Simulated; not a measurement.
**Magnetic state of CrAu4 from several starts**

A self-consistent run ends on one state, which hangs on the start. Several orders of CrAu4 are therefore started and their energies compared.

Method: PBEsol; plane-wave spin-polarised DFT, collinear, PAW, self-consistent single point; PAW set soft_1.

Most raw output is cut from this account.

In doubt: couplings from runs with rigid moments are approximate, which bears on exchange couplings and what follows from them.

## 1. The starting structure

Symmetry: I4/m, No. 87, tetragonal system. The conventional cell has a = 6.486 Å, b = 6.486 Å, c = 4.076 Å, α = 90.00°, β = 90.00°, γ = 90.00°. Nearest to Cr lie 12 Au at 2.88 to 2.90 Å. Nearest to Au lie 9 Au at 2.86 to 2.95 Å and 3 Cr at 2.88 to 2.90 Å. Farther neighbours are not listed.

## 2. Order 1, typed as ferro +

The first start has every moment pointing the same way.

Contents of input.yaml:

```yaml
crystal:
  lattice:
    - [-3.2432046951, 3.2432046951, 2.03815844]
    - [3.2432046951, -3.2432046951, 2.03815844]
    - [3.2432046951, 3.2432046951, -2.03815844]
  atoms:
    - { symbol: Cr, position: [0.0, 0.0, 0.0], spin: 2.5 }
    - { symbol: Au, position: [0.60242946, 0.2031955, 0.80562496] }
    - { symbol: Au, position: [0.39757054, 0.7968045, 0.19437504] }
    - { symbol: Au, position: [0.2031955, 0.39757054, 0.60076604] }
    - { symbol: Au, position: [0.7968045, 0.60242946, 0.39923396] }
magnetization:
  spin_polarized: true
kpoints:
  mp_grid: { grid: [12, 12, 12] }
hamiltonian:
  xc: pbesol
  pseudopotentials: { kind: paw, paw: { folder: soft_1 }, xc_functional: pbe }
scf:
  occupations: { method: fermi_dirac, width: 0.1 }
  lower_state_search: "off"
checkpoint:
  write: ground.run
  compress: false
  write_wavefunctions: false
  write_every: 100000
output:
  write_density: true
  write_potential: true
  elf: true
  volumetric_format: npy
```

The run is started by

```console
$ dft run input.yaml --threads 4 --pin off --max-ram 8192MiB --backend cpu --events-out ev --progress --plain --runs-dir out
```

Wall time 53 s (4 threads of Arm Neoverse V1, shared host); peak memory 1.5 GiB.

Site moment by atom:

```tsv
atom	site moment (μB)
Cr1	3.48
Au2	0.01
Au3	0.01
Au4	0.01
Au5	0.01
```

The run ends ferromagnetic, with moments up to 3.48 μB.

Spin density in the ab plane of the conventional cell at fractional z = 0.000, with atoms of Cr and Au within 0.2 Å of it.

Ten even steps from '_' (0.0 e/Å³) to '@' (4.2 e/Å³), each cell a mean:
```
##--____________________________..++
::..______________________________..
____________________________________
____________________________________
____________________________________
____________________________________
____________________________________
____________________________________
____________________________________
____________________________________
____________________________________
____________________________________
____________________________________
____________________________________
____________________________________
____________________________________
==::____________________________..--
@@==____________________________::##
```
Columns run along a (6.5 Å), rows up along b (6.5 Å), edges of the conventional cell, whose origin can differ from the input's. Atoms in or near the plane, at fractional coordinates: Cr at (0.00, 0.00), Au at (0.20, 0.40), Au at (0.80, 0.60), Au at (0.40, 0.80), Au at (0.60, 0.20).

Valence density in the ab plane of the conventional cell at fractional z = 0.000, with atoms of Cr and Au within 0.2 Å of it. It is the smooth field of the valence electrons, not physical close to the nuclei.

Ten even steps from '_' (0 e/Å³) to '@' (19 e/Å³), each cell a mean:
```
##--____________________________..++
..__________..::..________________..
__________..==++--..________________
__________::++##==..________________
__________..--++--__________________
____________......________::--::____
________________________..==##++..__
________________________..==**==..__
______....________________::--::____
____::====..________________________
____--##**::________________________
____::++++::________________________
____..::..________..::::..__________
__________________::++**--__________
__________________--****--__________
__________________..----..__________
==..______________________________--
@@==____________________________..##
```
Columns run along a (6.5 Å), rows up along b (6.5 Å), edges of the conventional cell, whose origin can differ from the input's. Atoms in or near the plane, at fractional coordinates: Cr at (0.00, 0.00), Au at (0.20, 0.40), Au at (0.80, 0.60), Au at (0.40, 0.80), Au at (0.60, 0.20).

ELF in the ab plane of the conventional cell at fractional z = 0.000, with atoms of Cr and Au within 0.2 Å of it. It is the smooth field of the valence electrons, not physical close to the nuclei.

Ten even steps from '_' (0.13) to '@' (0.86), each cell a mean:
```
%%**..__....::::::..____________==%%
++--__..::--======::..__________..==
______..::==**##++==..______....____
______..::==##%%**==..____..::::..__
______..::==++**++--......------::..
________..::====--::....--++++++==::
________....::::::....::==**%%**==::
____..............__..::==**%%**==::
..::--====::....______..--==++++--..
..--++****==::..______....::----....
..--++%%##++--..................____
..--++****==::....::----::..________
..::======--....::==++++==::..______
..::::--::......::++####++--..______
____......____..--++####++--::..____
::..____________::==++++==--::____::
**==..__________..::------::..__::**
@@##::____________..........____==%%
```
Columns run along a (6.5 Å), rows up along b (6.5 Å), edges of the conventional cell, whose origin can differ from the input's. Atoms in or near the plane, at fractional coordinates: Cr at (0.00, 0.00), Au at (0.20, 0.40), Au at (0.80, 0.60), Au at (0.40, 0.80), Au at (0.60, 0.20).

## 3. Order 2, typed as antiferro q=(0,1/2,0) +−

Wavevectors q are in fractions of the reciprocal vectors of the first cell as typed.

Now an order with opposed moments, at the same cutoff and smearing.

This order needs a doubled cell of 10 atoms.

input.yaml, the sections that differ from step 2:

```yaml
crystal:
  lattice:
    - [-3.2432046951, 3.2432046951, 2.03815844]
    - [6.4864093902, -6.4864093902, 4.07631688]
    - [3.2432046951, 3.2432046951, -2.03815844]
  atoms:
    - { symbol: Cr, position: [0.0, 0.0, 0.0], spin: 2.5 }
    - { symbol: Cr, position: [0.0, 0.5, 0.0], spin: -2.5 }
    - { symbol: Au, position: [0.60242946, 0.10159775, 0.80562496] }
    - { symbol: Au, position: [0.60242946, 0.60159775, 0.80562496] }
    - { symbol: Au, position: [0.39757054, 0.39840225, 0.19437504] }
    - { symbol: Au, position: [0.39757054, 0.89840225, 0.19437504] }
    - { symbol: Au, position: [0.2031955, 0.19878527, 0.60076604] }
    - { symbol: Au, position: [0.2031955, 0.69878527, 0.60076604] }
    - { symbol: Au, position: [0.7968045, 0.30121473, 0.39923396] }
    - { symbol: Au, position: [0.7968045, 0.80121473, 0.39923396] }
kpoints:
  mp_grid: { grid: [12, 6, 12] }
# magnetization, hamiltonian, scf, checkpoint: as in step 2
# output: removed
```

Wall time 3.7 min (4 threads); peak memory 6.5 GiB; 14 min of CPU time.

Site moment by atom:

```tsv
atom	site moment (μB)
Cr1	3.53
Cr2	-3.53
Au3	0.01
Au4	-0.01
Au5	-0.01
Au6	0.01
Au7	0.00
Au8	0.00
Au9	0.00
Au10	0.00
```

The run ends antiferromagnetic, with moments up to 3.53 μB, 1.78 meV an atom below the first run in free energy.

## 4. Run 3 (antiferro q=(1/2,1/2,1/2) +−)

A self-consistent run from these starting moments shows which magnetic state they lead to.

The cell is doubled to 10 atoms to hold this order.

This run holds the same structure in another cell (a 5.019 → 10.038 Å, b 10.038 → 4.076 Å, c 5.019 → 6.486 Å, α 99.5 → 90.0°, β 99.5 → 49.7°, γ 132.1 → 66.0°).

input.yaml, the sections that differ from step 3:

```yaml
crystal:
  lattice:
    - [-6.4864093902, 6.4864093902, 4.07631688]
    - [0.0, 0.0, 4.07631688]
    - [0.0, 6.4864093902, 0.0]
  atoms:
    - { symbol: Cr, position: [0.0, 0.0, 0.0], spin: 2.5 }
    - { symbol: Cr, position: [0.5, 0.0, 0.0], spin: -2.5 }
    - { symbol: Au, position: [0.7968045, 0.2031955, 0.80562496] }
    - { symbol: Au, position: [0.2968045, 0.2031955, 0.80562496] }
    - { symbol: Au, position: [0.7031955, 0.7968045, 0.19437504] }
    - { symbol: Au, position: [0.2031955, 0.7968045, 0.19437504] }
    - { symbol: Au, position: [0.60242946, 0.39757054, 0.60076604] }
    - { symbol: Au, position: [0.10242946, 0.39757054, 0.60076604] }
    - { symbol: Au, position: [0.89757054, 0.60242946, 0.39923396] }
    - { symbol: Au, position: [0.39757054, 0.60242946, 0.39923396] }
kpoints:
  mp_grid: { grid: [6, 12, 12] }
# magnetization, hamiltonian, scf, checkpoint: as in step 3
```

The job ended after 65 s (4 threads; peak memory 2.7 GiB).

Site moment by atom:

```tsv
atom	site moment (μB)
Cr1	3.52
Cr2	-3.52
Au3	-0.03
Au4	0.03
Au5	0.03
Au6	-0.03
Au7	-0.03
Au8	0.03
Au9	0.03
Au10	-0.03
```

The run ends antiferromagnetic, with moments up to 3.52 μB, 16.1 meV an atom below the first run in free energy.

## 5. Start 4: antiferro q=(0,0,1/2) +−

The density is converged from the given moments; the state reached depends on that start.

The cell is doubled to 10 atoms to hold this order.

This run holds the same structure in another cell (a 10.038 → 5.019 Å, b 4.076 → 5.019 Å, c 6.486 → 10.038 Å, α 90.0 → 99.5°, β 49.7 → 99.5°, γ 66.0 → 132.1°).

input.yaml, the sections that differ from step 4:

```yaml
crystal:
  lattice:
    - [-3.2432046951, 3.2432046951, 2.03815844]
    - [3.2432046951, -3.2432046951, 2.03815844]
    - [6.4864093902, 6.4864093902, -4.07631688]
  atoms:
    - { symbol: Cr, position: [0.0, 0.0, 0.0], spin: 2.5 }
    - { symbol: Cr, position: [0.0, 0.0, 0.5], spin: -2.5 }
    - { symbol: Au, position: [0.60242946, 0.2031955, 0.40281248] }
    - { symbol: Au, position: [0.60242946, 0.2031955, 0.90281248] }
    - { symbol: Au, position: [0.39757054, 0.7968045, 0.09718752] }
    - { symbol: Au, position: [0.39757054, 0.7968045, 0.59718752] }
    - { symbol: Au, position: [0.2031955, 0.39757054, 0.30038302] }
    - { symbol: Au, position: [0.2031955, 0.39757054, 0.80038302] }
    - { symbol: Au, position: [0.7968045, 0.60242946, 0.19961698] }
    - { symbol: Au, position: [0.7968045, 0.60242946, 0.69961698] }
kpoints:
  mp_grid: { grid: [12, 12, 6] }
# magnetization, hamiltonian, scf, checkpoint: as in step 4
```

The job ended after 95 s (4 threads; peak memory 4.3 GiB; 6.3 min of CPU time).

The run ends antiferromagnetic, with moments up to 3.51 μB, 11.1 meV an atom below the first run in free energy.

## 6. Ranking

Lowest of the starts tried; no proof of the ground state. Ranking, by row:

```tsv
typed order	final state	order kept	energy over the lowest (meV an atom)	energy (meV a magnetic atom)	largest moment (μB)	net moment (μB a cell)	atoms
antiferro q=(1/2,1/2,1/2) +-	antiferromagnetic	yes	0	0	3.517	0	10
antiferro q=(0,0,1/2) +-	antiferromagnetic	yes	5.035	25.18	3.514	0	10
antiferro q=(0,1/2,0) +-	antiferromagnetic	yes	14.31	71.53	3.526	0	10
ferro +	ferromagnetic	yes	16.09	80.43	3.477	3.727	5
```

## 7. Check by the couplings

Couplings from a run on the lowest state (rigid moments), the nearest shells, then any above a tenth of the largest J:

```tsv
pair	distance (Å)	mean J (meV)	range within the shell (meV)
Cr–Cr	4.08	10.3	0
Cr–Cr	5.02	-2.67	0
Cr–Cr	6.49	-0.241	0
Cr–Cr	7.64	-0.969	0
Cr–Cr	7.66	-0.358	0
Cr–Cr	8.15	-1.77	0
Cr–Cr	9.17	0.221	0
Cr–Cr	10.04	0.130	0
```

With E = −Σ J e·e over ordered pairs, summed pair by pair out to 11.18 Å, the orders cost (meV a magnetic atom):

```tsv
typed order	self-consistent	from the couplings
antiferro q=(1/2,1/2,1/2) +-	0.0	0.0
antiferro q=(0,0,1/2) +-	25.2	15.3
antiferro q=(0,1/2,0) +-	71.5	67.6
ferro +	80.4	67.8
```

## 8. What came out

```json
{
  "lowest state found": "antiferromagnetic (typed antiferro q=(1/2,1/2,1/2) +−)",
  "largest site moment in that state": "3.52 μB",
  "net moment a cell in that state": "0 μB",
  "next state": "antiferromagnetic, 25.2 meV a magnetic atom higher"
}
```

**Reading.** Of the runs that finished, the antiferromagnetic state from the start «antiferro q=(1/2,1/2,1/2) +−» lies lowest, with moments up to 3.52 μB, 25 meV a magnetic atom below the next, another antiferromagnetic state. The moments on Cr change by no more than 2 % between the orders, so they keep their size. The couplings rank the orders as the self-consistent runs do; the largest miss is 12.6 meV, on an order at 80.4 meV.

**Limits.** Only free energies at a smearing of 0.1 eV are compared; with states at the Fermi level the differences shift at zero width. Only 4 distinct end states were reached, which is no proof of the ground state: further patterns and wavevectors are not in the ranking. The cell is a computed entry of a database, at its computed volume; whether it is the phase that this substance takes at low temperature was not checked, so the results belong to this structure alone. The program's own search for lower states was off in the run that this rests on.

[Logs and program files are shortened in this print: banners, set-up blocks, solver, clock and traceback lines can be left out without a mark of their own.]

[Logs are printed without paths, hosts, clocks, repeated set-up lines and the standing remarks that a program may print on its own settings, such as how far it seeks lower states.]

[Hosts, paths, dates, database ids (printed as entryN), source tags and the programs' standing remarks are cut or masked in the printed files.]

[Where a cell is said to come from a database of computed structures, the database is the Materials Project.]
